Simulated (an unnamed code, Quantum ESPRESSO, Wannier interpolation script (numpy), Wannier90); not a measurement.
**Cs: spin Hall conductivity from Wannier functions**

Aim: the intrinsic spin Hall conductivity of Cs and its change with filling.

Calculated with the unnamed code; PBEsol, plane waves, spinors with spin–orbit coupling; Wannier interpolation.

### 1. Starting point

Symmetry: Im-3m, No. 229, cubic system. Conventional cell: a = 6.067 Å, b = 6.067 Å, c = 6.067 Å, α = 90.00°, β = 90.00°, γ = 90.00°.

The cell is taken from the Crystallography Open Database. 

### 2. The state with spin–orbit coupling

Without spin–orbit coupling the spin Hall conductivity of a non-magnetic crystal vanishes, so the run uses two-component states. It also sets the energy scale for the windows of the Wannier step. A path through the zone is solved too, as a test for the model.

File input.yaml:

```yaml
crystal:
  lattice:
    - [-3.0335, 3.0335, 3.0335]
    - [3.0335, -3.0335, 3.0335]
    - [3.0335, 3.0335, -3.0335]
  atoms:
    - { symbol: Cs, position: [0.0, 0.0, 0.0] }
kpoints:
  mp_grid: { grid: [5, 5, 5] }
  band_path:
    path:
      - [0.0, 0.0, 0.0]
      - [0.5, -0.5, 0.5]
      - [0.0, 0.0, 0.5]
      - [0.0, 0.0, 0.0]
      - [0.25, 0.25, 0.25]
      - [0.5, -0.5, 0.5]
    npoints: 15
scf:
  occupations: { method: fermi_dirac, width: 0.05 }
  n_extra_bands: 9
  max_iter: 120
hamiltonian:
  xc: pbesol
magnetization:
  noncollinear: true
  spin_orbit: true
output:
  write_bands: true
  eigenvalues: true
checkpoint:
  write: ck
```

The run is started by

```
$ dft run input.yaml --threads 2 --pin off --max-ram 6144MiB --backend cpu --events-out ev --progress --plain --runs-dir out
```

Numbers of over 12 decimals in the logs are rounded to 6 here.

The program printed:

```text
scf.n_extra_bands = 9 over 9 filled bands (N_el = 9.0): the run solves 18 bands
Engine: dft, aarch64-unknown-linux-gnu
Pseudopotentials: kind: paw_fr
Pseudopotential: Cs, paw_fr, valence charge 9, recommended cutoff 420 eV (normal), Cs.paw#standard-fr
Functional definition: PBEsol
  exchange = pbesol_x
  correlation = pbesol_c
non-collinear run that drives no moment, with spin-orbit: no starting moment large enough to seed its density (crystal.atoms[].spin), no starting occupations that ask for one, no magnetisation constraint and no magnetic field, so the semilocal B_xc is pinned to zero
Crystal: 1 atoms, lattice volume = 111.659 Å³
Basis set: ecut = 420 eV, 2171 PW (Γ)
Bands: 18, of which v1, the nominal top of the filled ones, is band 9 counted from 1 (8 counted from 0)
Symmetry: 48 space group operations + 48 with time reversal
Magnetic group: BNS 229.141 (UNI 1643), of the structure as read, at distance tolerance 4.8e-5 Å
k-points: 10 of 125
Projection manifold: j_resolved (fully-relativistic pseudo-atomic orbitals)
Non-local potential: Cs, projectors of the file, l = 0: 3, l = 1: 4, l = 2: 4, l = 3: 4
PAW form: soft (Blöchl's): semilocal exchange-correlation on the pseudo side does not see the compensation charge
PAW frozen core: Cs, regenerated for the run's functional, and the local potential with it (the file was generated under x = pbe(κ = 0.804, μ = 0.219515), c = pbe(β = 0.066725))
PAW one-centre angular grid: Cs, 194 points (default); XC on 64 Gauss nodes
Initial density: superposition of atomic densities (chi_scale 0.1, normalization cell)
Initial wavefunctions: pseudopotential atomic-orbital guess
Functional: x = pbesol(κ = 0.804, μ = 0.123457), c = pbesol(β = 0.046)
SCF iter   1: F=—  HF=-5589.981462 eV  |F-HF|=—  |Δ(HF+E_count)|=         —  Δρ=2.11e-3  dr2=1.86e-2  dr2_m=0.00e0 (ungated)  ethr=3.10e-3  |M|=0.00e0 ∫|m|=0.00e0 μB  |m|>n=0.0e0 m-floor=0.0e0 τ_xc=0.0e0  β_m=0.30  ⟨swp⟩=7.9  Hψ=601  notcnv=0
preconditioner: auto → none  [insulator: Δε(μ)=0.361 eV  Ē_g=2.797 eV  σ=0.050 eV  W_gap=0.69  n_scr=12 (ndim 8)  ℏωp=3.5 eV  f_vac=0.000  D(μ)=1.67/eV (n_scr^D=12)  ε∞_Penn≈2.6]
SCF iter   2: F=—  HF=-5589.977375 eV  |F-HF|=—  |Δ(HF+E_count)|=   4.09e-3  Δρ=1.19e-3  dr2=6.17e-3  dr2_m=0.00e0 (ungated)  ethr=2.07e-4  |M|=0.00e0 ∫|m|=0.00e0 μB  |m|>n=0.0e0 m-floor=0.0e0 τ_xc=0.0e0  β_m=0.50  ⟨swp⟩=1.9  Hψ=155  notcnv=0  defer=12
SCF iter   3: F=—  HF=-5589.976133 eV  |F-HF|=—  |Δ(HF+E_count)|=   1.24e-3  Δρ=3.70e-4  dr2=2.16e-4  dr2_m=0.00e0 (ungated)  ethr=6.86e-5  |M|=0.00e0 ∫|m|=0.00e0 μB  |m|>n=0.0e0 m-floor=0.0e0 τ_xc=0.0e0  β_m=0.73  ⟨swp⟩=2.0  Hψ=156  notcnv=0  defer=12
SCF iter   4: F=—  HF=-5589.976200 eV  |F-HF|=—  |Δ(HF+E_count)|=   6.74e-5  Δρ=4.79e-5  dr2=2.40e-6  dr2_m=0.00e0 (ungated)  ethr=2.40e-6  |M|=0.00e0 ∫|m|=0.00e0 μB  |m|>n=0.0e0 m-floor=0.0e0 τ_xc=0.0e0  β_m=0.72  ⟨swp⟩=2.4  Hψ=129  notcnv=0  defer=12
SCF iter   5: F=—  HF=-5589.976188 eV  |F-HF|=—  |Δ(HF+E_count)|=   1.24e-5  Δρ=9.29e-6  dr2=4.12e-8  dr2_m=0.00e0 (ungated)  ethr=1.11e-9  |M|=0.00e0 ∫|m|=0.00e0 μB  |m|>n=0.0e0 m-floor=0.0e0 τ_xc=0.0e0  β_m=0.86  ⟨swp⟩=5.7  Hψ=420  notcnv=0
SCF iter   6: F=-5589.976188 eV  HF=-5589.976188 eV  |F-HF|=4.43e-10  |Δ(HF+E_count)|=   1.09e-7  Δρ=7.38e-7  dr2=3.37e-10  dr2_m=0.00e0 (ungated)  ethr=4.58e-10  |M|=0.00e0 ∫|m|=0.00e0 μB  |m|>n=0.0e0 m-floor=0.0e0 τ_xc=0.0e0  ⟨swp⟩=1.5  Hψ=290  notcnv=0
SCF 1 converged in 6 iterations: F = -5589.976188 eV  dr2 = 3.37e-10
  greatest PAW one-centre occupation: 0.930 electrons in one spin orbital (limit 2), on the Cs atom at site 0 (counted from 0), in its partial waves of l = 0
NSCF: frozen V_eff on 76 k-points
SCF converged after 6 iterations
Magnetization: |M| = 0.0000 μB,  M = (+0.0000, +0.0000, +0.0000) μB
Absolute magnetization: 0.0000 μB (∫|m|)
  site 0: m = (+0.0000, +0.0000, +0.0000) μB, |m| = 0.0000 μB  (R = 2.17 Å)
Free energy (F): -5589.976188 eV
Harris-Foulkes:  -5589.976188 eV  (|F-HF|=4.43e-10)
Internal energy: -5589.963886 eV  (E = F + TS)
E sigma→0 (E₀):  -5589.970037 eV
Entropy (-TS):   -0.012302 eV (-12.302 meV/atom)
Fermi energy:    2.321854 eV
--- Per-component energies (eV) ---
  E_band       = -91.665467
  E_kinetic    = 141.084540
  E_local      = -389.729920  (includes V_loc(G=0)·N_el)
  E_nonlocal   = 31.200828
  E_hartree    = 136.031943
  E_xc         = -171.236029
  E_vxc        = -124.180223  (∫ρ·V_xc dr)
  E_paw        = -4987.641643  (= ΣΔE_a)
  E_vpaw       = -22.104449  (= ΣTr[D̂ρ^β])
  E_aug_tail   = -0.000001  (compensation charges beyond the density's cutoff)
  E_ewald      = -349.818476
  E_core_change = 0.144873  (= ΣΔE_core)
  E_smearing   = -0.012302  (= −TS)
  E_closure    = 0.000000  (closes the sum)
  Σ components = -5589.976188   (vs F -5589.976188, Δ=0.00e0)
--- Band table (eV; the first three rows and the last of 10) ---
  k-point 0: bands = [... 5 lower, -7.7620, -7.7620, -7.7620, 0.5577, 0.5577, 4.7734, 4.7734, 4.7734, ... 5 higher]
  k-point 1: bands = [... 5 lower, -7.8079, -7.7711, -7.7711, 0.9964, 0.9964, 4.2604, 4.2604, 4.4012, ... 5 higher]
  k-point 2: bands = [... 5 lower, -7.8783, -7.7855, -7.7855, 2.0028, 2.0028, 3.3739, 3.3739, 3.9767, ... 5 higher]
  k-point 9: bands = [... 5 lower, -7.8806, -7.8731, -7.8731, 2.8399, 2.8399, 3.0528, 3.0528, 4.8337, ... 5 higher]
```

It took 14 s on 2 threads of Arm Neoverse N1, shared host; peak memory 0.44 GiB.

Read from the output:

```yaml
fermi_energy: 2.322 eV
```

The run, held to time reversal, converged; its Fermi energy lies at 2.32 eV on this program's zero.

### 3. Overlaps and projections

Hall sums need up to millions of k-points, far too many to solve directly. Wannier functions carry the Hamiltonian from a coarse mesh to any point. States in the frozen window are kept exactly on the mesh, and the wide outer window gives the s and p orbitals states to project on.

Trial orbitals: Cs 6s and Cs 6p (8 spinor functions). The windows are counted from the Fermi energy of the run before: outer to 23.0 eV above it, frozen to 1.7 eV.

input.yaml, the sections that differ from step 2:

```yaml
kpoints:
  mp_grid: { grid: [5, 5, 5] }
checkpoint:
  read: ck
output:
  wannier:
    kmesh: [3, 3, 3]
    projections: [{ species: Cs, l: s, shell: 6 }, { species: Cs, l: p, shell: 6 }]
    seedname: w
    disentanglement: { window: [0.41, 25.32], frozen_window: [0.41, 4.06] }
# crystal, scf, hamiltonian, magnetization: as in step 2
```

The program printed:

```text
Cs: the file doesn't list 6p, so it is added from the neutral free atom; the dataset's partial waves leave at most 4.1e-4 of an orbital's norm unspanned inside its sphere
[...]
Crystal: 1 atoms, lattice volume = 111.659 Å³
Basis set: ecut = 420 eV, 2171 PW (Γ)
Bands: 18, of which v1, the nominal top of the filled ones, is band 9 counted from 1 (8 counted from 0)
Symmetry: 48 space group operations + 48 with time reversal
[...]
k-points: 10 of 125
Projection manifold: j_resolved (fully-relativistic pseudo-atomic orbitals)
[...]
Stability of the state it starts from, as read at its close in the noncollinear treatment: not read negative (Ritz values of 1 − χ₀K, real part plus size of imaginary part, from 0.93 to 1.4, by its mixing steps under the symmetry group of the SCF that read it)
[...]
iter 1 solved again at ethr=7.16e-8 eV; its pass at ethr=3.10e-3 eV (dr2=6.44e-6 eV) is discarded
SCF iter   1: F=—  HF=-5589.976188 eV  |F-HF|=—  |Δ(HF+E_count)|=         —  Δρ=6.71e-7  dr2=3.00e-10  dr2_m=0.00e0 (ungated)  ethr=7.16e-8  |M|=0.00e0 ∫|m|=0.00e0 μB  |m|>n=0.0e0 m-floor=0.0e0 τ_xc=0.0e0  β_m=0.30  ⟨swp⟩=3.9  Hψ=885  notcnv=0
eigensolver tolerance schedule: the retry pair's looser diagonalisation over-reported the residual by 21507.34 of it (diagonalisation noise at 0.99 of the residual, at the tolerance the schedule requests for it); recorded, not acted on — ethr = c·dr2/N_el stays at c = 1.0e-1
[...]
SCF iter   2: F=-5589.976188 eV  HF=-5589.976188 eV  |F-HF|=2.41e-10  |Δ(HF+E_count)|=   1.31e-9  Δρ=5.47e-7  dr2=1.70e-10  dr2_m=0.00e0 (ungated)  ethr=3.33e-12  |M|=0.00e0 ∫|m|=0.00e0 μB  |m|>n=0.0e0 m-floor=0.0e0 τ_xc=0.0e0  ⟨swp⟩=6.5  Hψ=377  notcnv=0
SCF 1 converged in 2 iterations: F = -5589.976188 eV  dr2 = 1.70e-10
[...]
NSCF: frozen V_eff on 7 k-points
the Wannier pass solved 7 of the 27 points of its mesh, and has the states at the others by symmetry: states obtained by the crystal's operations at points that were solved too leave a residual of 8.86e-14 eV (read by the count's bands and the next), within 5.56e-6 eV
[...]
SCF converged after 2 iterations
Magnetization: |M| = 0.0000 μB,  M = (+0.0000, +0.0000, +0.0000) μB
Absolute magnetization: 0.0000 μB (∫|m|)
  site 0: m = (+0.0000, +0.0000, +0.0000) μB, |m| = 0.0000 μB  (R = 2.17 Å)
Free energy (F): -5589.976188 eV
[...]
Internal energy: -5589.963886 eV  (E = F + TS)
E sigma→0 (E₀):  -5589.970037 eV
Entropy (-TS):   -0.012302 eV (-12.302 meV/atom)
Fermi energy:    2.321855 eV
[...]
--- Band table (eV; the first three rows and the last of 10) ---
  k-point 0: bands = [... 5 lower, -7.7620, -7.7620, -7.7620, 0.5577, 0.5577, 4.7734, 4.7734, 4.7734, ... 5 higher]
  k-point 1: bands = [... 5 lower, -7.8079, -7.7711, -7.7711, 0.9964, 0.9964, 4.2604, 4.2604, 4.4012, ... 5 higher]
  k-point 2: bands = [... 5 lower, -7.8783, -7.7855, -7.7855, 2.0028, 2.0028, 3.3739, 3.3739, 3.9767, ... 5 higher]
  k-point 9: bands = [... 5 lower, -7.8806, -7.8731, -7.8731, 2.8399, 2.8399, 3.0528, 3.0528, 4.8337, ... 5 higher]
```

Run time: 55 s. Hardware: 2 threads; peak memory 0.61 GiB.

The run wrote the overlaps, projections and energies for the next step.

### 4. Berry-phase sums

The spin Berry curvature peaks sharply where spin–orbit coupling splits states near the Fermi energy, so the sum is repeated on finer meshes, and a temperature smooths the occupation step.

A script picks the subspace from the projections, lowers the spread by a short descent, and takes spin and orbital operators from the orthonormalised projections. Pairs of states closer than 0.02 eV are damped in the spin and orbital sums (the key broadening serves the optics alone). Meshes are rounded to multiples of the Wannier mesh, and the results are averaged over the point group, which imposes its zeros and equalities. The tops of the windows are set anew from the energies on the Wannier mesh. The key l_leaves_out drops the listed p shells from the orbital operator. 

File berry.in:

```
seed = w
model = projections
fermi_energy = 2.32185
temperature = 300
threads = 2
electrons = 1
meshes = 24 24 24  48 48 48  72 72 72
reduce_mesh = true
outer_window = 0.41 24.49
frozen_window = 0.41 4.67
subspace_iterations = 15
spread_steps = 150
start = atomic
l_leaves_out = 2  # p shells of the metals
broadening = 0.1
bands_file = bands.tsv
path = 0 0 0  0.5 -0.5 0.5  -0 0 0.5  0 0 0  0.25 0.25 0.25  0.5 -0.5 0.5
check_window = 1.5
```

The run is started by

```
$ python berry.py berry.in
```

The program printed:

```text
Wannier interpolation of Berry-phase quantities

 bands 100, functions 8, k-points 27 (3 3 3), neighbours 12
 states in the outer window: 78 to 86; frozen: 2 to 6
 subspace: Omega_I = 35.5761 A^2 after 15 iterations; least singular value of the projections 3.81e-09; spread descent 150 steps; share on the trial orbitals 0.6617
 total spread 62.6145 A^2
   n      centre (A)                     spread (A^2)
   1    0.1153   -0.4887    1.4744     9.2831
   2   -0.8121   -0.7589    0.2263    10.1275
   3    0.1767    0.2870   -2.5316     8.1375
   4   -0.0573   -0.3698   -2.9349     6.3320
   5   -2.6135    0.6237    0.2086     8.5499
   6    2.7902   -0.6106    0.2649     7.1846
[...]
sums are averaged over 96 operations of the point group (48 with time reversal)
 Fermi level of the model for 1 electrons at 300 K: 1.9495 eV (-372 meV from the typed one)

 bands on the path within 1.5 eV of the Fermi level: miss against the run's own, r.m.s. 270.6 meV, largest 1549 meV (514 levels)
 model ready after 4 s

 anomalous Hall conductivity at the Fermi level (S/cm)
   mesh            T = 0: yz          zx          xy    |  T: yz          zx          xy       seconds   points summed
   24   24   24          0.0         0.0         0.0  |         0.0         0.0         0.0       2.2     13824
   48   48   48          0.0         0.0         0.0  |         0.0         0.0         0.0       0.8      3915
   72   72   72          0.0         0.0         0.0  |         0.0         0.0         0.0       1.9     11151
 mesh 24 24 24: spin Hall z:xy x:yz y:zx      -5.4      -5.4      -5.4; orbital       0.0       0.0       0.0; Nernst   0.000   0.000   0.000
 mesh 48 48 48: spin Hall z:xy x:yz y:zx     -14.8     -14.8     -14.8; orbital       0.0       0.0       0.0; Nernst   0.000   0.000   0.000
 mesh 72 72 72: spin Hall z:xy x:yz y:zx     -15.1     -15.1     -15.1; orbital       0.0       0.0       0.0; Nernst   0.000   0.000   0.000
 largest part removed by the averaging on the shifted mesh 24 24 24 (noise of model and mesh): ahc 162, shc 100, ohc 0

 at the Fermi level, T = 300 K: states below 1.002, density of states 1.268 /eV a cell
[...]
plasma energies xx yy zz (eV):    3.082    3.082    3.082
[...]
spin Hall conductivity ((hbar/e) S/cm); rows current, columns field
   x         0.0        0.0        0.0
             0.0        0.0      -15.1
             0.0       15.1        0.0
   y         0.0        0.0       15.1
             0.0        0.0        0.0
           -15.1        0.0        0.0
   z         0.0      -15.1        0.0
            15.1        0.0        0.0
             0.0        0.0        0.0
 orbital (atom-centred) Hall conductivity ((hbar/e) S/cm); rows current, columns field
   x         0.0        0.0        0.0
             0.0        0.0        0.0
             0.0        0.0        0.0
   y         0.0        0.0        0.0
             0.0        0.0        0.0
             0.0        0.0        0.0
   z         0.0        0.0        0.0
             0.0        0.0        0.0
             0.0        0.0        0.0
[...]
done after 9 s
```

It took 9.6 s on 2 threads; peak memory 0.29 GiB.

The model misses the run's bands near the Fermi energy by more than 50 meV r.m.s. or 400 meV, so its sums are not taken as properties.

This step gave:

- least singular value of the projections: 3.81e-9
- miss along the path near the Fermi energy, r.m.s.: 0.2706 eV
- miss along the path near the Fermi energy, largest: 1.549 eV

### 5. What came out

```
Hall conductivities : none obtained
```

In words: No Hall value is taken from this chain: the model missed its limits, as told above.

[Logs and program files are shortened in this print: banners, set-up blocks, solver, clock and traceback lines can be left out without a mark of their own.]

[Logs are printed without paths, hosts, clocks, repeated set-up lines and the standing remarks that a program may print on its own settings, such as how far it seeks lower states.]

[Hosts, paths, dates, database ids (printed as entryN), source tags and the programs' standing remarks are cut or masked in the printed files.]

[Where a cell is said to come from a database of computed structures, the database is the Materials Project.]

[Lattice constants of own cells that a recipe calls measured were typed without a cited source.]

[This study's Quantum ESPRESSO runs used version 7.5.]
